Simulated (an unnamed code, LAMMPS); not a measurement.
# Site preference of a vacancy of Al in glassy 85GeO2-15Al2O3 (mol %) (86 atoms): runs compared

At which site of glassy 85GeO2-15Al2O3 (mol %) (86 atoms) does a vacancy of Al cost least, and what about the site decides it?

Computed with the unnamed code: Kohn-Sham DFT, PBEsol, PAW (set soft_2), plane waves.

**1. The cell as built**

The cell holds 86 atoms: 22 Ge, 8 Al and 56 O. Cell: a = 10.611 Å, b = 10.611 Å, c = 10.611 Å, α = 90.0°, β = 90.0°, γ = 90.0°. 86 atoms (22 Ge, 8 Al, 56 O) placed at random at 3.55 g/cm³, melted at 4000 K for 10 ps at fixed volume with the Morse and Coulomb pair potential with partial charges (Pedone, Malavasi, Menziani, Cormack and Segre, J. Phys. Chem. B 110, 11780 (2006)). Quenched from 4000 K to 300 K at 25 K/ps and fixed volume, held 10 ps at zero pressure, then minimised at fixed cell.

What the set-up can't give: The quench rate of 25 K/ps is many orders above laboratory rates, so the cell is likely richer in defects and strain than a real sample. The starting topology of bonds comes from the classical model, and needn't be the one that DFT or experiment would give. The Brillouin zone is sampled at Γ only, in a cell whose shortest periodic width is 11 Å.

**2. The reference run**

The reference is a single point at the end of the relaxation.

Every defect cell starts from the geometry of this run and is relaxed in the fixed cell.

Its input, with most atom lines left out:

```yaml
crystal:
  lattice:
    - [10.61135, 0.0, 0.0]
    - [0.0, 10.61135, 0.0]
    - [0.0, 0.0, 10.61135]
  atoms:
    - { symbol: Ge, position: [0.69668, 0.25873, 0.43471] }
    - { symbol: Ge, position: [0.28483, 0.46855, 0.70142] }
    - { symbol: Ge, position: [0.81224, 0.549, 0.10724] }
    - { symbol: Ge, position: [0.51096, 0.02576, 0.75864] }
    - { symbol: Ge, position: [0.0331, 0.96573, 0.21843] }
    - { symbol: Ge, position: [0.72842, 0.73973, 0.89712] }
    - { symbol: Ge, position: [0.96601, 0.3264, 0.97298] }
    [... atom lines 8 to 86 left out ...]
kpoints:
  mp_grid: { grid: [1, 1, 1] }
hamiltonian:
  xc: pbesol
scf:
  occupations: { method: gaussian, width: 0.05 }
output:
  forces: true
  stress: true
  populations: true
  dos:
    method: { smearing: { sigma: 0.15 } }
    de: 0.1
    projected: { site_lists: { Al: [Al], Ge: [Ge], O: [O] } }
  eigenvalues: true
  write_density: true
  write_potential: true
  volumetric_format: npy
  elf: true
```

| Quantity | Value |
| --- | --- |
| free energy per atom | -1502.2915 eV/atom |
| r.m.s. force component | 0.007 eV/Å |
| pressure | -1.515 GPa |

Filled and empty levels are parted by 2.20 eV (at Γ alone); a semilocal functional tends to put such gaps too low. In a disordered cell it changes from sample to sample, and tail or defect levels can set it.

**3. The runs**

Each row is one run, on 4 threads of Arm Neoverse V1, shared host. The free energy is the program's total, comparable only between runs with the same functional, potentials and atoms.

```
                                 run  atoms                outcome  ionic steps, all passes  free energy (eV)     time  host memory (GiB)
           Single point at the start     86              converged                        -       -129189.992     21 s                1.6
                          Relaxation     86              converged                       15       -129197.069  3.5 min                1.6
Single point at the relaxed geometry     86              converged                        -       -129197.069     30 s                1.6
            Vacancy of Al, site Al24     85              converged                       37       -128662.741   33 min                2.7
            Vacancy of Al, site Al30     85              converged                       30       -128662.453   29 min                2.7
            Vacancy of Al, site Al27     85              converged                       30       -128665.035   25 min                2.7
            Vacancy of Al, site Al23     85  cut at the time limit                       19       -128661.202   21 min                3.0
```

The surroundings of site Al27, the cheapest one, after relaxation: 10 atoms, nearest first, with positions taken from that point. Atoms keep their numbers of the cell before the removal, where the removed atom was number 27.

```
atom      x      y      z  distance (Å)  bonds  moment (μB)
 O59   1.02   0.05  -0.62          1.20      2         0.29
 O85   1.67   1.13  -0.22          2.03      2         0.29
 O57  -2.07   0.11   0.41          2.11      2         0.01
 O36  -0.73  -1.76  -1.36          2.34      2         0.00
Ge17   0.30   0.33  -2.48          2.51      4         0.00
 Ge6  -2.26  -1.28  -0.55          2.65      4         0.00
 O33  -1.30   1.06  -2.34          2.89      2         0.00
Al30  -2.87   0.99   1.69          3.47      4         0.00
Al25   3.28   1.10   0.84          3.56      4         0.00
 O50   1.66   1.33  -2.89          3.59      2         0.00
```

The column of bonds counts only the pairs O-O within 1.49 Å, O-Ge within 2.27 Å, O-Al within 2.38 Å; other neighbours, such as metal atoms beside each other in a compound, aren't counted, and periodic images can show an atom twice.

**4. The sites compared**

All these cells hold the same atoms, so their energies can be compared with no chemical potential.

```
  site  neighbours  mean distance (Å)  atoms within 6 Å  energy over the best site (eV)  before relaxation (eV)  gain on relaxing (eV)  moment (μB)
  Al27          O4               1.79                63                            0.00                    0.70                   5.88          1.0
  Al24          O4               1.78                64                            2.29                    0.00                   2.88          3.0
  Al30          O5               1.89                61                            2.58                    0.27                   2.87          3.0
Al23 *          O4               1.77                64                            3.83                    0.16                   1.50            -
```

* The relaxation didn't finish, so this cell's energy would fall further, and differences against it can move either way. Neighbours are those of the relaxed host within 2.43 Å (O-Al); other pairs aren't counted.

**5. Outcome**

The cheapest site is Al27 (4 neighbours, O4); the dearest, Al23 (4 neighbours, O4, relaxation unfinished), costs 3.8 eV more. By coordination the energies over the best site are 0.00 to 3.83 eV with 4 neighbours and 2.58 eV with 5 neighbours. The chemistry differs between sites, which can decide the order more than coordination does: at Al27 an O–O bond under 1.6 Å formed. At Al27 (largest move 2.2 Å) and Al24 (largest move 1.9 Å) other atoms changed place, so the end state is more than the plain defect. Relaxation changes the order: the best site before relaxing was Al24.

**Limits.** Defects are neutral and interact with their images. The reference ran with gaussian smearing of 0.05 eV, but 4 of the 4 defect cells with fermi-dirac smearing of 0.025 eV, spin polarised. In a disordered cell the relaxation can also rearrange atoms far from the site. In the spin-polarised runs the search for a state of lower energy was switched off. Only 4 of the 8 Al sites were tried; unless symmetry makes the others alike to these, a cheaper one may exist. A local or semilocal functional tends to spread out the unpaired spin of such defects. Sites that ended on different moments differ in electronic state too. The pressure of -1.5 GPa shows the cell to be stretched for this functional.

The DFT runs together took 1.9 h of wall time.

[Logs are printed without paths, hosts, clocks, repeated set-up lines and the standing remarks that a program may print on its own settings, such as how far it seeks lower states.]

[Hosts, paths, dates, database ids (printed as entryN), source tags and the programs' standing remarks are cut or masked in the printed files.]
